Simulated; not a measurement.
## Ca_La in CaLa2S4 (I-42d), charge 0

How does the lattice of CaLa2S4 (I-42d) respond to Ca_La at charge 0, and which states lie at the filling edge? The model is a cell of 56 host atoms with 1 La taken out and 1 Ca put in.

Calculated with an electronic-structure code; plane-wave PAW DFT, PBEsol and HSE06; relaxation and single points of a defect supercell.

Report form: the programs' logs are mostly left out.

In doubt: the hybrid run may have settled on a false gap or state (step 3), so the values of those runs are not to be relied on; a hybrid run on one k-point (steps 3, 4), which bears on gaps, levels and energies.

## Step 1: The starting structure

The cell holds 56 atoms: 9 Ca, 15 La and 32 S. Cell: a = 12.120 Å, b = 12.120 Å, c = 12.088 Å, α = 60.1°, β = 60.1°, γ = 59.8°. It derives from CaLa2S4 (space group I-42d). Nearest the centre at fractional (0.873, 0.252, 0.377): Ca20 at 0.00 Å, S49 at 2.88 Å, S39 at 2.88 Å, S28 at 2.89 Å, S45 at 2.89 Å, S43 at 3.01 Å, S56 at 3.01 Å, S32 at 3.09 Å.

The host's dielectric constants go in as inputs: (7.84, 7.84, 7.91) for the electrons alone, (19.34, 19.34, 21.06) with the ions, from a response run on this crystal (DFPT, PBEsol) at that run's own cell.

The cell's shortest repeat is 12.1 Å.

The total moment is held at 1 μB.

## Step 2: Relaxing the atoms, PBEsol

Each atom starts 0.05 Å or so off its site in a random direction: a symmetric start keeps its symmetry, and would miss off-centre moves and Jahn–Teller distortions. Forces are taken at one point at (¼, ¼, ¼). The electron count is odd, so at least one spin is unpaired; this run locks the moment at 1 μB.

q0_M1.relax/input.yaml reads:

```yaml
crystal:
  lattice:
    - [0.0, 8.54729057, 8.59293813]
    - [8.54729057, 0.0, 8.59293813]
    - [8.54729057, 8.54729057, 0.0]
  atoms:
    - { symbol: Ca, position: [0.0, 0.0, 0.0] }
    - { symbol: Ca, position: [0.25, 0.25, 0.25] }
    - { symbol: Ca, position: [0.5, 0.5, 0.5] }
    - { symbol: Ca, position: [0.75, 0.75, 0.75] }
    - { symbol: Ca, position: [0.125, 0.625, 0.875] }
    - { symbol: Ca, position: [0.375, 0.875, 0.125] }
    - { symbol: Ca, position: [0.625, 0.125, 0.375] }
    - { symbol: Ca, position: [0.875, 0.375, 0.625] }
[... 44 atom lines left out ...]
    - { symbol: S, position: [0.026317, 0.774242, 0.651122] }
    - { symbol: S, position: [0.276317, 0.024242, 0.901122] }
    - { symbol: S, position: [0.526317, 0.274242, 0.151122] }
    - { symbol: S, position: [0.776317, 0.524242, 0.401122] }
  supercell: [1, 1, 1]
  defects: [{ substitution: { at: 19, symbol: Ca } }]
basis:
  ecutwfc: 420
  xc_grid: 2
hamiltonian:
  xc: pbesol
kpoints:
  mp_grid: { grid: [1, 1, 1], shift: [0.25, 0.25, 0.25] }
magnetization:
  spin_polarized: true
  initial_magnetization: 1
  spin_locking: { lock_magnetization: hard }
scf:
  occupations: { method: fixed }
  max_iter: 100
output:
  forces: true
  charged_corrections:
    epsilon: [7.84, 7.84, 7.91]
    static_epsilon: [19.34, 19.34, 21.06]
    defect_position: [0.872784, 0.252216, 0.377216]
relax:
  f_tol: 0.02
  max_steps: 60
  random_displacement: { amplitude: 0.05, seed: 9742 }
checkpoint:
  write: "../q0_M1.relax.run"
  compress: false
  write_wavefunctions: true
  write_every: 100000
```

The run is started by

```bash
> dft run input.yaml --threads 8 --pin off --max-ram 17899MiB --backend cpu --events-out ev --progress --plain --runs-dir out
```

The job ended after 2.5 min (8 threads of Arm Neoverse V1, shared host; peak memory 4 GiB).

The steps of the relaxation:

| step | energy less that of the first step (eV) | largest force component (eV/Å) |
| --- | --- | --- |
| 1 | 0.0000 | 0.6108 |
| 2 | 0.1174 | 1.0074 |
| 3 | -0.5494 | 0.0593 |
| 4 | -0.5459 | 0.0745 |
| 5 | -0.5574 | 0.0165 |

Relaxation steps 2, 4 were tried and not accepted.

The atoms that moved most (Å, from the sites as typed, ahead of the random displacement, the mean shift of all atoms taken out):

| atom | dx | dy | dz | length |
| --- | --- | --- | --- | --- |
| Ca2 | 0.012 | -0.018 | -0.068 | 0.071 |
| La23 | -0.011 | 0.047 | -0.030 | 0.057 |
| La16 | -0.015 | -0.048 | 0.027 | 0.057 |
| La24 | 0.040 | -0.016 | 0.031 | 0.053 |
| Ca7 | 0.012 | 0.019 | 0.048 | 0.053 |
| S28 | 0.043 | -0.012 | 0.024 | 0.051 |
| S33 | -0.045 | 0.018 | 0.013 | 0.050 |
| Ca8 | -0.032 | -0.024 | -0.021 | 0.045 |

The largest force component ends at 0.0165 eV/Å, within the tolerance of 0.02 eV/Å. The energy fell by 0.56 eV, counted from the randomly displaced start.

Neighbours of Ca20 at the end:

| atom | distance (Å) |
| --- | --- |
| S39 | 2.864 |
| S49 | 2.864 |
| S28 | 2.867 |
| S45 | 2.881 |
| S56 | 2.999 |
| S43 | 3.014 |
| S32 | 3.148 |
| S33 | 3.159 |

## Step 3: Geometry, HSE06

A change of functional changes the forces, most of all where a carrier localises, so the structure is relaxed again under HSE06.

The sampling is now the zone centre alone.

q0_M1.hrelax/input.yaml reads:

```yaml
crystal:
  checkpoint: "../q0_M1.relax.run"
  host: checkpoint
basis:
  ecutwfc: 420
  xc_grid: 2
hamiltonian:
  xc: hse06
kpoints:
  mp_grid: { grid: [1, 1, 1] }
magnetization:
  spin_polarized: true
  initial_magnetization: 1
  spin_locking: { lock_magnetization: hard }
scf:
  occupations: { method: fixed }
  max_iter: 100
output:
  forces: true
  charged_corrections:
    epsilon: [7.84, 7.84, 7.91]
    static_epsilon: [19.34, 19.34, 21.06]
    defect_position: [0.872784, 0.252216, 0.377216]
relax:
  f_tol: 0.03
  max_steps: 40
  escape_saddle: false
checkpoint:
  read: "../q0_M1.relax.run"
  write: "../q0_M1.hrelax.run"
  compress: false
  write_wavefunctions: true
  write_every: 100000
```

It took 26 min on 8 threads; peak memory 4.3 GiB.

The steps of the relaxation:

| step | energy less that of the first step (eV) | largest force component (eV/Å) |
| --- | --- | --- |
| 1 | 0.0000 | 0.0927 |
| 2 | 0.0537 | 0.2540 |
| 3 | -0.0318 | 0.0391 |
| 4 | -0.0010 | 0.1471 |
| 5 | -0.0344 | 0.0089 |

Relaxation steps 2, 4 were tried and not accepted.

The atoms that moved most (Å):

| atom | dx | dy | dz | length |
| --- | --- | --- | --- | --- |
| Ca7 | 0.002 | -0.002 | 0.035 | 0.035 |
| Ca8 | -0.003 | 0.004 | 0.034 | 0.034 |
| Ca6 | 0.003 | 0.004 | 0.031 | 0.032 |
| Ca5 | -0.002 | -0.004 | 0.030 | 0.030 |
| S39 | -0.002 | 0.017 | 0.016 | 0.023 |
| S45 | 0.017 | 0.009 | -0.012 | 0.022 |
| S49 | -0.001 | -0.008 | -0.020 | 0.021 |
| Ca1 | -0.001 | -0.003 | -0.020 | 0.020 |

The largest force component ends at 0.0089 eV/Å, within the tolerance of 0.03 eV/Å. The energy fell by 0.03 eV.

Neighbours of Ca20 at the end:

| atom | distance (Å) |
| --- | --- |
| S39 | 2.850 |
| S49 | 2.850 |
| S28 | 2.864 |
| S45 | 2.865 |
| S56 | 3.011 |
| S43 | 3.012 |
| S32 | 3.147 |
| S33 | 3.149 |

## Step 4: Single point

The energy is taken again at one point at (¼, ¼, ¼), on the same structure. This run also reports how far each state near the gap is spread, and the spin density at the nuclei.

The sampling is now one point at (¼, ¼, ¼).

q0_M1.hybq/input.yaml reads:

```yaml
crystal:
  checkpoint: "../q0_M1.hrelax.run"
  host: checkpoint
basis:
  ecutwfc: 420
  xc_grid: 2
hamiltonian:
  xc: hse06
kpoints:
  mp_grid: { grid: [1, 1, 1], shift: [0.25, 0.25, 0.25] }
magnetization:
  spin_polarized: true
  initial_magnetization: 1
  spin_locking: { lock_magnetization: hard }
scf:
  occupations: { method: fixed }
  max_iter: 100
output:
  forces: true
  charged_corrections:
    epsilon: [7.84, 7.84, 7.91]
    static_epsilon: [19.34, 19.34, 21.06]
    defect_position: [0.872784, 0.252216, 0.377216]
  eigenvalues: true
  eigenstates: { localisation: true }
  populations: true
  efg: {}
  write_density: true
  write_potential: true
  volumetric_format: npy
checkpoint:
  read: "../q0_M1.hrelax.run"
  write: "../q0_M1.hybq.run"
  compress: false
  write_wavefunctions: false
  write_every: 100000
```

Elapsed: 17 min, on 8 threads; peak memory 6.5 GiB; 2.1 h of CPU time.

Under HSE06 at one point at (¼, ¼, ¼) the largest force component on this structure is 0.04 eV/Å.

States next to the filling edge at the first k-point, on the run's own zero (eigenstates.tsv). The participation number counts the atoms that a state is spread over, of 56; bands count from 0.

| spin | band | energy (eV) | occupation | participation | largest share on | share |
| --- | --- | --- | --- | --- | --- | --- |
| down | 217 | 7.921 | 1.00 | 26.5 | S32 | 0.07 |
| down | 218 | 7.938 | 1.00 | 23.9 | S45 | 0.09 |
| down | 219 | 8.013 | 1.00 | 34.8 | S43 | 0.06 |
| down | 220 | 8.146 | 1.00 | 37.4 | S39 | 0.05 |
| down | 221 | 8.231 | 1.00 | 36.2 | S56 | 0.05 |
| down | 222 | 8.272 | 1.00 | 23.0 | S52 | 0.07 |
| down | 223 | 8.552 | 0.00 | 20.6 | S45 | 0.07 |
| down | 224 | 11.485 | 0.00 | 44.4 | La12 | 0.04 |
| down | 225 | 11.705 | 0.00 | 46.8 | La14 | 0.04 |
| down | 226 | 11.757 | 0.00 | 39.2 | La18 | 0.06 |
| down | 227 | 11.872 | 0.00 | 42.1 | La18 | 0.05 |
| up | 218 | 7.902 | 1.00 | 23.6 | S49 | 0.09 |
| up | 219 | 7.942 | 1.00 | 35.1 | S36 | 0.05 |
| up | 220 | 8.083 | 1.00 | 38.5 | S45 | 0.04 |
| up | 221 | 8.167 | 1.00 | 34.2 | S56 | 0.05 |
| up | 222 | 8.178 | 1.00 | 25.7 | S28 | 0.07 |
| up | 223 | 8.268 | 1.00 | 22.1 | S52 | 0.07 |
| up | 224 | 11.480 | 0.00 | 44.4 | La12 | 0.04 |
| up | 225 | 11.700 | 0.00 | 46.8 | La14 | 0.04 |
| up | 226 | 11.753 | 0.00 | 39.1 | La18 | 0.06 |
| up | 227 | 11.867 | 0.00 | 42.0 | La22 | 0.05 |
| up | 228 | 11.931 | 0.00 | 41.8 | La18 | 0.04 |

Under HSE06 at one point at (¼, ¼, ¼), the highest filled state is spin down, spread over 23 of 56 atoms, and the lowest empty one, 0.28 eV above it, is spin down, spread over 21 of 56 atoms.

Valence electrons by atom (Löwdin), nearest atoms first, with the excess over far atoms of the same element, which can also hold differences between inequivalent host sites (the log counts sites from 0):

| atom | distance from the centre (Å) | electrons | excess |
| --- | --- | --- | --- |
| Ca20 | 0.00 | 8.380 | 0.017 |
| S39 | 2.85 | 6.753 | 0.182 |
| S49 | 2.85 | 6.756 | 0.185 |
| S28 | 2.86 | 6.705 | 0.134 |
| S45 | 2.87 | 6.704 | 0.133 |
| S43 | 3.01 | 6.669 | 0.098 |
| S56 | 3.02 | 6.663 | 0.093 |
| S32 | 3.14 | 6.667 | 0.096 |

The largest moments in the atoms' spheres: S56 0.07, S45 0.07, S28 0.07, S43 0.07, S47 0.07, S26 0.06 μB.

Contact couplings A = (2/3) μ0 ge μB gN μN ρs / (2S h), for each element's most abundant magnetic isotope:

| atom | isotope | distance from the centre (Å) | contact spin density (e/Å³) | A (MHz) |
| --- | --- | --- | --- | --- |
| La18 | 139La | 8.53 | -0.0458 | -4.3 |
| S26 | 33S | 5.85 | 0.0756 | 3.8 |
| S28 | 33S | 2.86 | 0.0735 | 3.7 |
| S43 | 33S | 3.01 | 0.0675 | 3.4 |
| La21 | 139La | 5.79 | -0.0348 | -3.3 |
| S41 | 33S | 6.24 | 0.0644 | 3.3 |
| La23 | 139La | 3.98 | -0.0342 | -3.2 |
| S27 | 33S | 5.49 | 0.0593 | 3.0 |
| La17 | 139La | 7.41 | -0.0312 | -2.9 |
| La9 | 139La | 4.78 | -0.0306 | -2.9 |

Spin density in the ac plane at fractional y = 0.252, through the centre, with atoms of Ca and La and S within 0.45 Å of it.

Ten even steps from '0' (-0.06 × 1e-2 e/Å³) to '9' (2.90 × 1e-2 e/Å³), each cell a mean:
```
0000000000000000000000000000000000
0000000000000000000000011000000000
0000000000000000000000000000000000
1011000000000000000000000001100012
6201000000000000000000000001100025
6510000000000000000000000000000002
1210000000000000000000000000000000
0000000000000000000024410000000000
0000000000000000000025982000000000
0000000000000000000001464100000000
0000000000000000000000011100000000
0000000000000000000000000000000000
0000000000000000000000000000000000
0000000000000000000000000000000000
0000000000000000000000000000000000
0000000000000000000000000000000000
0000000000000000000000000000000000
0000000000000012320000000000000000
0000000000000014872000000000000000
0000000000000002551000000000000000
0000000000000000000231000000000000
0000000000000000001453100000000000
0000000000000000000111000000000000
0000000000000000000000000000000000
```
Columns run along a (12.1 Å), rows up along c (12.1 Å). Atoms in or near the plane, at fractional coordinates: Ca at (0.24, 0.25), La at (0.13, 0.01), Ca at (0.87, 0.38), S at (0.02, 0.80), S at (0.40, 0.52), S at (0.67, 0.65), S at (0.53, 0.15).

Electrostatic potential energy in the ac plane at fractional y = 0.252, through the centre, with atoms of Ca and La and S within 0.45 Å of it. With pseudopotentials it is smooth inside the atoms' cores, unlike the true potential.

Ten even steps from '0' (-30 eV) to '9' (13 eV), each cell a mean:
```
9730000379998888888899999988889999
9985211478999998877789987789999999
6899877789999999887788986568999987
0158999999999999998888998667999972
0104999999999999999999999988999983
4113899999999888899998899999999998
9767899999999887789974358999998999
9999999999999987788972002799988889
9999888889998888888985110389998888
9999887778985457999999743589999999
9999987778884002799999998899999999
8899998888997411589999999999999998
8899999999999865789999999987678999
9999999999999999999999999973003689
9999999999999999999899999984000168
9999876678999999998888999997300037
9999862014799999999888999999863357
9999861000379999889999999999998888
9999986100168997434799999999999999
9999998753468997201169999999999999
8888899988889999511038999999888999
7533578999999999974247998888888998
7200015899999999999889998777789998
8401401589988899999999999877789999
```
Columns run along a (12.1 Å; values clipped at the 3rd and 97th percentile), rows up along c (12.1 Å). Atoms in or near the plane, at fractional coordinates: Ca at (0.24, 0.25), La at (0.13, 0.01), Ca at (0.87, 0.38), S at (0.02, 0.80), S at (0.40, 0.52), S at (0.67, 0.65), S at (0.53, 0.15).

Valence density in the ac plane at fractional y = 0.252, through the centre, with atoms of Ca and La and S within 0.45 Å of it. It is the smooth field of the valence electrons, not physical close to the nuclei.

Values in e/Å³, 13 rows by 16 columns, each cell a mean:
```
0.2 0.9 1.4 0.9 0.2 0.3 0.4 0.3 0.2 0.1 0.2 0.4 0.3 0.2 0.1 0.1
0.7 0.3 0.2 0.2 0.1 0.1 0.1 0.1 0.2 0.2 0.2 0.6 0.7 0.3 0.2 0.6
0.9 0.9 0.2 0.0 0.1 0.1 0.2 0.1 0.1 0.2 0.2 0.2 0.4 0.2 0.1 0.6
0.5 0.7 0.3 0.1 0.0 0.1 0.2 0.2 0.2 0.5 0.9 0.5 0.1 0.1 0.1 0.1
0.1 0.1 0.2 0.1 0.1 0.3 0.3 0.2 0.1 0.3 0.9 1.0 0.5 0.1 0.1 0.1
0.2 0.1 0.2 0.3 0.2 0.6 1.0 0.7 0.2 0.1 0.3 0.6 0.4 0.1 0.1 0.2
0.4 0.2 0.1 0.2 0.1 0.2 0.7 0.9 0.3 0.1 0.0 0.1 0.1 0.2 0.1 0.3
0.2 0.2 0.1 0.1 0.1 0.0 0.1 0.2 0.2 0.1 0.1 0.1 0.4 3.3 2.5 0.2
0.1 0.1 0.3 1.0 0.3 0.0 0.0 0.1 0.1 0.1 0.1 0.1 0.1 1.7 3.6 0.7
0.1 0.1 0.4 4.1 3.7 0.3 0.1 0.4 0.4 0.1 0.1 0.1 0.1 0.1 0.2 0.1
0.1 0.1 0.1 0.6 1.8 0.4 0.1 0.7 0.9 0.7 0.1 0.1 0.2 0.3 0.2 0.1
0.4 0.7 0.3 0.1 0.1 0.1 0.1 0.3 0.8 0.9 0.3 0.1 0.2 0.4 0.4 0.2
0.6 1.6 1.4 0.5 0.2 0.4 0.3 0.1 0.2 0.2 0.2 0.1 0.3 0.3 0.2 0.1
```
Columns run along a (12.1 Å), rows up along c (12.1 Å). Atoms in or near the plane, at fractional coordinates: Ca at (0.24, 0.25), La at (0.13, 0.01), Ca at (0.87, 0.38), S at (0.02, 0.80), S at (0.40, 0.52), S at (0.67, 0.65), S at (0.53, 0.15).

## Step 5: What came out

- charge: 0
- total moment: 1.00 μB, locked in the input
- energy gained in the first finished relaxation of this state as set up: 0.56 eV, from the randomly displaced start
- largest displacement from the ideal sites (HSE06): 0.09 Å, counted against the far atoms
- neighbours of Ca20 (HSE06): S 2.85, S 2.85, S 2.86, S 2.86, S 3.01, S 3.01 Å
- move of Ca20 off its site: 0.01 Å
- highest filled state at the first k-point: spin down, spread over 23 of 56 atoms
- lowest empty state at the first k-point: 0.28 eV above it, spin down, spread over 21 of 56 atoms
- largest moment in an atom's sphere: 0.07 μB on S56, 3.0 Å from the centre; 3 others come within a tenth of that

What this shows: At charge 0 the cell relaxes by 0.56 eV from its start (a figure that depends in part on that start) in its first finished relaxation; after the last one (HSE06) atoms stand up to 0.09 Å from the ideal sites; at the first k-point the highest filled state is spread over 23 of 56 atoms and the lowest empty one lies 0.28 eV above it. The energy fell by 0.557 eV from the randomly displaced start; against the sites as typed, Ca2 ends farthest off, by 0.07 Å, once the mean shift is taken out. Under HSE06, first to last step the energy falls by 0.034 eV; the largest move, 0.035 Å, is that of Ca7. Under HSE06 the spin or a carrier reads as spread out; as far as it is, those hyperfine couplings shrink as the cell grows and aren't those of a centre alone. Keep in mind: one k-point off the zone centre stands for the whole zone; spin–orbit coupling, which can matter with heavy atoms, is left out.

[Logs are printed without paths, hosts, clocks, repeated set-up lines and the standing remarks that a program may print on its own settings, such as how far it seeks lower states.]

[Hosts, paths, dates, database ids (printed as entryN), source tags and the programs' standing remarks are cut or masked in the printed files.]

[A defect's name tells the site on which it was built; relaxed atoms can leave that site.]

[For some hosts the program warned that the k-mesh of the response run may be too coarse for force constants and the static dielectric constant; such warnings are not shown here.]
